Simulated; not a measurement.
## Ta3N5 (Cmcm): the dielectric response by several routes

How strongly does Ta3N5 (Cmcm) screen? Routes: perturbation theory, a sum over states and the RPA step of G0W0.

Calculated with an electronic-structure code; linear response on r2SCAN, plane waves, PAW.

## (1) The starting structure

Symmetry: Cmcm, No. 63, orthorhombic system. The conventional cell has a = 3.886 Å, b = 10.212 Å, c = 10.262 Å, α = 90.00°, β = 90.00°, γ = 90.00°. Ta has 6 N at 2.04 to 2.14 Å nearest. Ta has 6 N at 1.96 to 2.24 Å nearest. N has 4 Ta at 2.06 to 2.22 Å nearest. N has 3 Ta at 1.96 to 2.04 Å nearest. N has 4 Ta at 2.03 to 2.24 Å nearest. Farther neighbours and most contacts between anions are not listed.

As a file:

```
Ta N
1.0
     1.94310   -5.10590    0.00000
     1.94310    5.10590    0.00000
     0.00000    0.00000   10.26240
Ta N
6 10
Direct
  0.80290 0.19710 0.25000
  0.19710 0.80290 0.75000
  0.86545 0.13455 0.55906
  0.13455 0.86545 0.05906
  0.13455 0.86545 0.44094
  0.86545 0.13455 0.94094
  0.23678 0.76322 0.25000
  0.76322 0.23678 0.75000
  0.95299 0.04701 0.11949
  0.04701 0.95299 0.61949
  0.04701 0.95299 0.88051
  0.95299 0.04701 0.38051
  0.69138 0.30862 0.07378
  0.30862 0.69138 0.57378
  0.30862 0.69138 0.92622
  0.69138 0.30862 0.42622
```

The cell and positions come from the Crystallography Open Database and are kept as given unless a step says otherwise. Spin-orbit coupling is left out unless a step names it. The default PAW set here is soft_2. Its files were made with PBE.

## (2) Response to a homogeneous field

ε∞ sets how strongly the crystal screens. Perturbation theory gives it with local fields and without a sum over empty bands.

This step: dielectric response by perturbation theory, r2SCAN, plane waves, PAW.

Contents of input.yaml:

```yaml
crystal:
  lattice:
    - [1.9431, -5.1059, 0.0]
    - [1.9431, 5.1059, 0.0]
    - [0.0, 0.0, 10.2624]
  atoms:
    - { symbol: Ta, position: [0.8029, 0.1971, 0.25] }
    - { symbol: Ta, position: [0.1971, 0.8029, 0.75] }
    - { symbol: Ta, position: [0.86545, 0.13455, 0.55906] }
    - { symbol: Ta, position: [0.13455, 0.86545, 0.05906] }
    - { symbol: Ta, position: [0.13455, 0.86545, 0.44094] }
    - { symbol: Ta, position: [0.86545, 0.13455, 0.94094] }
    - { symbol: "N", position: [0.23678, 0.76322, 0.25] }
    - { symbol: "N", position: [0.76322, 0.23678, 0.75] }
    - { symbol: "N", position: [0.95299, 0.04701, 0.11949] }
    - { symbol: "N", position: [0.04701, 0.95299, 0.61949] }
    - { symbol: "N", position: [0.04701, 0.95299, 0.88051] }
    - { symbol: "N", position: [0.95299, 0.04701, 0.38051] }
    - { symbol: "N", position: [0.69138, 0.30862, 0.07378] }
    - { symbol: "N", position: [0.30862, 0.69138, 0.57378] }
    - { symbol: "N", position: [0.30862, 0.69138, 0.92622] }
    - { symbol: "N", position: [0.69138, 0.30862, 0.42622] }
kpoints:
  mp_grid: { grid: [6, 6, 2] }
hamiltonian:
  xc: r2scan
scf:
  occupations: { method: fixed }
dielectric: {}
```

On the command line:

```
$ dft run input.yaml --threads 3 --pin off --max-ram 92160MiB --backend cuda --events-out ev --progress --plain --runs-dir out --devices 1 --max-vram 13GiB
```

Numbers of over 12 decimals in the logs are rounded to 6 here.

The program printed:

```text
GPUs: using 1 of 1 available (devices: 1).
Engine: dft, x86_64-unknown-linux-gnu
Pseudopotentials: kind: paw
Pseudopotential: Ta, paw, valence charge 13, recommended cutoff 500 eV (meta_gga), Ta.paw
Pseudopotential: N, paw, valence charge 5, recommended cutoff 500 eV (meta_gga), N.paw
Functional definition: r2SCAN
  parameter k0 = 0.174
  parameter k1 = 0.065
  parameter a1 = 4.9479
  exchange = r2scan_x(k0 = k0, k1 = k1, a1 = a1)
  correlation = r2scan_c
device memory: the entry about to start is reckoned to put 4.6 GiB on a device that reports 45.1 GiB free (of which the cap on the GPU budget leaves the run 13.0 GiB)
GPU FFT provider: cuFFT
GPU libraries: cuBLAS 13.8.2, cuFFT 12.4.0, cuSOLVER 12.3.4
Crystal: 16 atoms, lattice volume = 203.632 Å³
Basis set: ecut = 500 eV, 5109 PW (Γ), exchange–correlation on 160×160×320 points (64 copies of the dense FFT grid, shifted against one another)
Bands: 80, of which v1, the nominal top of the filled ones, is band 64 counted from 1 (63 counted from 0)
Symmetry: 8 space group operations
k-points: 40 of 72 (irreducible under 1 space group operation, time reversal used)
Non-local potential: Ta, projectors of the file, l = 0: 3, l = 1: 2, l = 2: 2, l = 3: 1
Non-local potential: N, projectors of the file, l = 0: 2, l = 1: 2, l = 2: 1
PAW form: soft (Blöchl's): semilocal exchange-correlation on the pseudo side does not see the compensation charge
PAW frozen core: Ta, regenerated for the run's functional (the file was generated under x = pbe(κ = 0.804, μ = 0.219515), c = pbe(β = 0.066725))
PAW frozen core: N, regenerated for the run's functional (the file was generated under x = pbe(κ = 0.804, μ = 0.219515), c = pbe(β = 0.066725))
PAW one-centre angular grid: Ta, 590 points (default); XC on 160 Gauss nodes
PAW one-centre angular grid: N, 302 points (default); XC on 160 Gauss nodes
Initial density: superposition of atomic densities (neutral atoms: chi_scale 0, normalization atom), corrected by the library's trained network
Initial wavefunctions: pseudopotential atomic-orbital guess
GPU buffer pool allocated for 128000 grid points (all kernels)
GPU transforms: local potential: pruned to the plane-wave sphere, on 40×40×75; band sums: pruned to the plane-wave sphere, on 40×40×80
Functional: x = r2scan, c = r2scan; τ floored in thin density (d = 2e-4 eV/Å³)
SCF iter   1: F=—  HF=-63534.163201 eV  |F-HF|=—  |Δ(HF+E_count)|=         —  Δρ=1.29e-2  dr2=3.69e-1  dr2_τ=1.47e0  ethr=1.77e-3  ⟨swp⟩=5.0  Hψ=11285  notcnv=0  defer=533
preconditioner: auto → Resta (q_TF=auto, 2.525 Å⁻¹)  ε∞=6.3  [insulator: Δε(μ)=1.717 eV  Ē_g=10.090 eV  n_scr=56 (ndim 8)  ℏωp=23.3 eV  f_vac=0.063  ε∞_Penn≈6.3]
SCF iter   2: F=—  HF=-63534.386072 eV  |F-HF|=—  |Δ(HF+E_count)|=   2.23e-1  Δρ=6.80e-3  dr2=4.79e-2  dr2_τ=1.36e-2  ethr=2.88e-4  ⟨swp⟩=2.1  Hψ=5361  notcnv=0  defer=560
SCF iter   3: F=—  HF=-63534.390392 eV  |F-HF|=—  |Δ(HF+E_count)|=   4.32e-3  Δρ=2.58e-3  dr2=8.38e-3  dr2_τ=1.00e-3  ethr=3.74e-5  ⟨swp⟩=2.9  Hψ=4641  notcnv=0  defer=560
SCF iter   4: F=—  HF=-63534.391582 eV  |F-HF|=—  |Δ(HF+E_count)|=   1.19e-3  Δρ=5.28e-4  dr2=5.20e-4  dr2_τ=1.27e-4  ethr=6.55e-6  ⟨swp⟩=2.1  Hψ=4219  notcnv=0  defer=560
SCF iter   5: F=—  HF=-63534.391377 eV  |F-HF|=—  |Δ(HF+E_count)|=   2.05e-4  Δρ=1.86e-4  dr2=9.56e-5  dr2_τ=7.04e-6  ethr=4.06e-7  ⟨swp⟩=2.0  Hψ=4407  notcnv=0  defer=547
SCF iter   6: F=—  HF=-63534.391201 eV  |F-HF|=—  |Δ(HF+E_count)|=   1.75e-4  Δρ=5.78e-5  dr2=1.05e-5  dr2_τ=7.43e-7  ethr=7.47e-8  ⟨swp⟩=2.0  Hψ=3989  notcnv=0  defer=396
SCF iter   7: F=—  HF=-63534.391493 eV  |F-HF|=—  |Δ(HF+E_count)|=   2.92e-4  Δρ=1.57e-5  dr2=8.01e-7  dr2_τ=8.03e-8  ethr=8.18e-9  ⟨swp⟩=2.0  Hψ=4166  notcnv=0  defer=393
SCF iter   8: F=—  HF=-63534.391494 eV  |F-HF|=—  |Δ(HF+E_count)|=   2.97e-7  Δρ=5.06e-6  dr2=8.44e-8  dr2_τ=1.22e-8  ethr=6.26e-10  ⟨swp⟩=2.0  Hψ=4314  notcnv=0  defer=393
SCF iter   9: F=—  HF=-63534.391494 eV  |F-HF|=—  |Δ(HF+E_count)|=   2.53e-8  Δρ=2.43e-6  dr2=1.30e-8  dr2_τ=1.52e-9  ethr=6.60e-11  ⟨swp⟩=2.0  Hψ=4399  notcnv=0  defer=393
SCF iter  10: F=—  HF=-63534.391494 eV  |F-HF|=—  |Δ(HF+E_count)|=   3.83e-9  Δρ=1.56e-6  dr2=5.57e-9  dr2_τ=8.51e-10  ethr=1.02e-11  ⟨swp⟩=2.0  Hψ=4407  notcnv=0  defer=393
SCF iter  11: F=—  HF=-63534.391494 eV  |F-HF|=—  |Δ(HF+E_count)|=  5.53e-10  Δρ=4.58e-7  dr2=4.75e-10  dr2_τ=4.29e-11  ethr=4.35e-12  ⟨swp⟩=2.0  Hψ=4333  notcnv=0  defer=393
SCF iter  12: F=-63534.391494 eV  HF=-63534.391494 eV  |F-HF|=2.18e-11  |Δ(HF+E_count)|=  3.64e-11  Δρ=1.12e-7  dr2=3.30e-11  dr2_τ=6.29e-12  ethr=1.00e-12  ⟨swp⟩=12.2  Hψ=12427  notcnv=0
SCF 1 converged in 12 iterations: F = -63534.391494 eV  dr2 = 3.30e-11
  greatest PAW one-centre occupation: 0.998 electrons in one spin orbital (limit 2), on the Ta atom at site 5 (counted from 0), in its partial waves of l = 0
the response reads at least the filled bands of the reference SCF and the lowest empty band at each k-point, and that SCF's band table does not vouch for those bands. The notice of the band table in this run's record says why
device memory: the entry about to start is reckoned to put 0.9 GiB on a device that reports 44.9 GiB free (of which the cap on the GPU budget leaves the run 12.8 GiB)
NSCF: frozen V_eff on 1 k-points
device memory: the entry about to start is reckoned to put 0.9 GiB on a device that reports 44.9 GiB free (of which the cap on the GPU budget leaves the run 12.8 GiB)
NSCF: frozen V_eff on 1 k-points
device memory: the entry about to start is reckoned to put 0.1 GiB (of the 0.4 GiB reckoned in all, the device holds 0.3 GiB already) on a device that reports 44.9 GiB free (of which the cap on the GPU budget leaves the run 12.8 GiB)
device memory: the entry about to start is reckoned to put 6.4 GiB (of the 6.7 GiB reckoned in all, the device holds 0.3 GiB already) on a device that reports 44.9 GiB free (of which the cap on the GPU budget leaves the run 12.7 GiB)
DFPT response loops at Γ: preconditioner auto → Resta (q_TF=auto, 2.525 Å⁻¹)  ε∞=6.1 (no band partly filled); β = 1.00, the filter's whole step (`scf.mixing.beta` (0.50) is not read by the response loops at its default; to damp them type it under 1.00, their step now; it binds the ground state too); Broyden in place of MSR1
── the response to a field inside a basis, on 14×14×6 k-points: an SCF that follows is theirs, and a resumed run solves both again ──
device memory: the entry about to start is reckoned to put 2.6 GiB on a device that reports 58.6 GiB free (of which the cap on the GPU budget leaves the run 12.7 GiB)
GPU FFT provider: cuFFT
GPU libraries: cuBLAS 13.8.2, cuFFT 12.4.0, cuSOLVER 12.3.4
Bands: 65, of which v1, the nominal top of the filled ones, is band 64 counted from 1 (63 counted from 0)
k-points: 168 of 1176
Initial density: handed on by an earlier stage of this run
Initial wavefunctions: pseudopotential atomic-orbital guess (no wavefunctions were taken with the density)
GPU buffer pool allocated for 128000 grid points (all kernels)
GPU transforms: band sums: pruned to the plane-wave sphere, on 40×40×80
Eigensolver: Dense (168 Hₖ)
SCF iter   1: F=—  HF=-63534.039621 eV  |F-HF|=—  |Δ(HF+E_count)|=         —  Δρ=5.87e-4  dr2=1.84e-4  dr2_τ=1.58e-4  ethr=1.00e-1
preconditioner: auto → Resta (q_TF=auto, 2.525 Å⁻¹)  ε∞=8.7  [insulator: Δε(μ)=1.595 eV  Ē_g=8.397 eV  n_scr=56 (ndim 8)  ℏωp=23.3 eV  f_vac=0.061  ε∞_Penn≈8.7]
SCF iter   2: F=—  HF=-63534.039634 eV  |F-HF|=—  |Δ(HF+E_count)|=   1.32e-5  Δρ=2.81e-4  dr2=3.74e-5  dr2_τ=1.64e-5  ethr=1.44e-7
SCF iter   3: F=—  HF=-63534.039641 eV  |F-HF|=—  |Δ(HF+E_count)|=   7.26e-6  Δρ=8.99e-5  dr2=5.01e-6  dr2_τ=1.77e-6  ethr=2.92e-8
SCF iter   4: F=—  HF=-63534.039640 eV  |F-HF|=—  |Δ(HF+E_count)|=   1.12e-6  Δρ=9.76e-6  dr2=1.28e-7  dr2_τ=1.25e-8  ethr=3.92e-9
SCF iter   5: F=-63534.039640 eV  HF=-63534.039640 eV  |F-HF|=1.14e-8  |Δ(HF+E_count)|=   5.79e-8  Δρ=3.02e-6  dr2=2.61e-8  dr2_τ=3.25e-9  ethr=9.99e-11
SCF 1 converged in 5 iterations: F = -63534.039640 eV  dr2 = 2.61e-8
  greatest PAW one-centre occupation: 0.998 electrons in one spin orbital (limit 2), on the Ta atom at site 1 (counted from 0), in its partial waves of l = 0
device memory: the entry about to start is reckoned to put 0.1 GiB (of the 1.1 GiB reckoned in all, the device holds 1.0 GiB already) on a device that reports 57.8 GiB free (of which the cap on the GPU budget leaves the run 11.9 GiB)
device memory: the entry about to start is reckoned to put 8.6 GiB on a device that reports 56.7 GiB free (of which the cap on the GPU budget leaves the run 12.7 GiB)
DFPT response loops at Γ: mixed as the last ones told, above
SCF converged after 12 iterations
Free energy (F): -63534.391494 eV
Harris-Foulkes:  -63534.391494 eV  (|F-HF|=2.18e-11)
Internal energy: -63534.391494 eV  (E = F + TS)
E sigma→0 (E₀):  -63534.391494 eV
Fermi energy:    11.716213 eV
--- Per-component energies (eV) ---
  E_band       = -1108.276180
  E_kinetic    = 3507.170581
  E_local      = -7469.018205  (includes V_loc(G=0)·N_el)
  E_nonlocal   = 538.506058
  E_hartree    = 2647.973196
  E_xc         = -1824.647765
  E_vxc        = -2177.122013  (∫ρ·V_xc dr)
  E_paw        = -51826.104128  (= ΣΔE_a)
  E_vpaw       = -918.340574  (= ΣTr[D̂ρ^β])
  E_aug_tail   = 0.000634  (compensation charges beyond the density's cutoff)
  E_vtau       = 114.580882  (kinetic-family band-sum trace: ∫τ·v_τ [+ j·A + Jᵃ·Aᵃ] dr)
  E_ewald      = -9103.438537
  E_core_change = -4.833327  (= ΣΔE_core)
  E_smearing   = -0.000000  (= −TS)
  E_closure    = 0.000000  (closes the sum)
  Σ components = -63534.391494   (vs F -63534.391494, Δ=0.00e0)
--- Band table (eV; the first three rows and the last of 40) ---
  k-point 0: bands = [... 60 lower, 10.8794, 11.1769, 11.4182, 11.7102, 13.5383, 13.8314, 14.2203, 14.5597, ... 12 higher]
  k-point 1: bands = [... 60 lower, 10.9683, 10.9683, 11.1615, 11.1615, 13.7069, 13.7069, 14.6003, 14.6003, ... 12 higher]
  k-point 2: bands = [... 60 lower, 10.7904, 11.0232, 11.1312, 11.6085, 14.1060, 14.2550, 14.4122, 14.8203, ... 12 higher]
  k-point 39: bands = [... 60 lower, 10.5031, 10.5031, 11.1008, 11.1008, 13.6561, 13.6561, 14.7746, 14.7746, ... 12 higher]
--- Dielectric response (ions clamped): 3 representative field directions + reference, inside a basis on a mesh of 1176 k-points (Σ response iterations 15) ---
  ε∞ (high-frequency dielectric tensor):
        9.633316     0.000000    -0.000000
        0.000000     9.617088     0.000000
       -0.000000     0.000000     9.252868
  Born effective charges Z* (e; rows j = field, columns β = displacement):
    site 0:
         7.01911    0.00000   -0.00000
         0.00000    6.57147   -0.00000
        -0.00000   -0.00000    8.76012
    site 1:
         7.01911    0.00000   -0.00000
         0.00000    6.57147   -0.00000
        -0.00000   -0.00000    8.76012
    site 2:
         7.16070   -0.00000    0.00000
         0.00000    7.66148    0.73772
        -0.00000    0.56774    5.82912
    site 3:
         7.16070   -0.00000   -0.00000
        -0.00000    7.66148   -0.73772
         0.00000   -0.56774    5.82912
    site 4:
         7.16070   -0.00000    0.00000
         0.00000    7.66148    0.73772
        -0.00000    0.56774    5.82912
    site 5:
         7.16070   -0.00000   -0.00000
        -0.00000    7.66148   -0.73772
         0.00000   -0.56774    5.82912
    site 6:
        -6.25469   -0.00000    0.00000
        -0.00000   -2.62857   -0.00000
         0.00000   -0.00000   -4.16044
    site 7:
        -6.25469   -0.00000    0.00000
        -0.00000   -2.62857   -0.00000
         0.00000   -0.00000   -4.16044
    site 8:
        -1.09245   -0.00000   -0.00000
        -0.00000   -6.23527   -0.71600
        -0.00000   -1.49107   -4.85815
    site 9:
        -1.09245   -0.00000    0.00000
        -0.00000   -6.23527    0.71600
         0.00000    1.49107   -4.85815
    site 10:
        -1.09245   -0.00000   -0.00000
        -0.00000   -6.23527   -0.71600
        -0.00000   -1.49107   -4.85815
    site 11:
        -1.09245   -0.00000    0.00000
        -0.00000   -6.23527    0.71600
         0.00000    1.49107   -4.85815
    site 12:
        -6.45046    0.00000    0.00000
         0.00000   -3.39766    0.38185
         0.00000    0.11428   -3.27081
    site 13:
        -6.45046    0.00000   -0.00000
         0.00000   -3.39766   -0.38185
        -0.00000   -0.11428   -3.27081
    site 14:
        -6.45046    0.00000    0.00000
         0.00000   -3.39766    0.38185
         0.00000    0.11428   -3.27081
    site 15:
        -6.45046    0.00000   -0.00000
         0.00000   -3.39766   -0.38185
        -0.00000   -0.11428   -3.27081
  Z* charge neutrality: 3.014e-2 e pre-enforcement
  solved inside a basis spanned on kpoints, on 14×14×6 k-points, taken by the longest dipole's decay: ε∞ is read to err by 4.7e-2, Z* by 8.4e-2 e (field_mesh: kpoints solves on kpoints); Z* is corrected for what the basis lacks
```

Elapsed: 3.5 min, on 1 × NVIDIA H100 80GB HBM3 (shared by 6 runs) with 3 threads of AMD EPYC 7R13 (Zen 3), shared host; peak memory 11 GiB; 6.9 min of CPU time.

In the SCF lines HF is the Harris–Foulkes energy and dr2 the Hartree energy of the density residual, in eV; the loop may stop once dr2 is under the threshold and the program's other checks hold. Hψ counts applications of the Hamiltonian.

This step gave:

| Quantity | Value |
| --- | --- |
| stated error of ε∞ | 0.047 |

One over ε∞ averages 0.11, well under the quarter of exact exchange in PBE0, which by this rule of thumb may open the gap too far.

High-frequency dielectric tensor:

```
9.63 0.00 0.00
0.00 9.62 0.00
0.00 0.00 9.25
```

Born effective charge (e), principal values of the symmetric part by kind of site:

```
atom  atoms with these values    low  middle   high   mean
 Ta1                        2   6.57    7.02   8.76   7.45
 Ta3                        4   5.62    7.16   7.87   6.88
  N7                        2  -6.25   -4.16  -2.63  -4.35
  N9                        4  -6.85   -4.25  -1.09  -4.06
 N13                        4  -6.45   -3.59  -3.08  -4.37
```

In full for N9:

```
-1.09  0.00  0.00
 0.00 -6.24 -0.72
 0.00 -1.49 -4.86
```

(Continued in part 2 of 2.)

[Paths, hosts, dates, memory and timing lines, banners, echoed tables and standing remarks are left out of the program output.]

[Logs are printed without paths, hosts, clocks, repeated set-up lines and the standing remarks that a program may print on its own settings, such as how far it seeks lower states.]

[Runs of the session that timed out or met a known fault of the program may be left out.]

[Cells called generated may have been cut or substituted from an entry of the Crystallography Open Database or the Materials Project.]

[Hosts, paths, dates, database ids (printed as entryN), source tags and the programs' standing remarks are cut or masked in the printed files.]
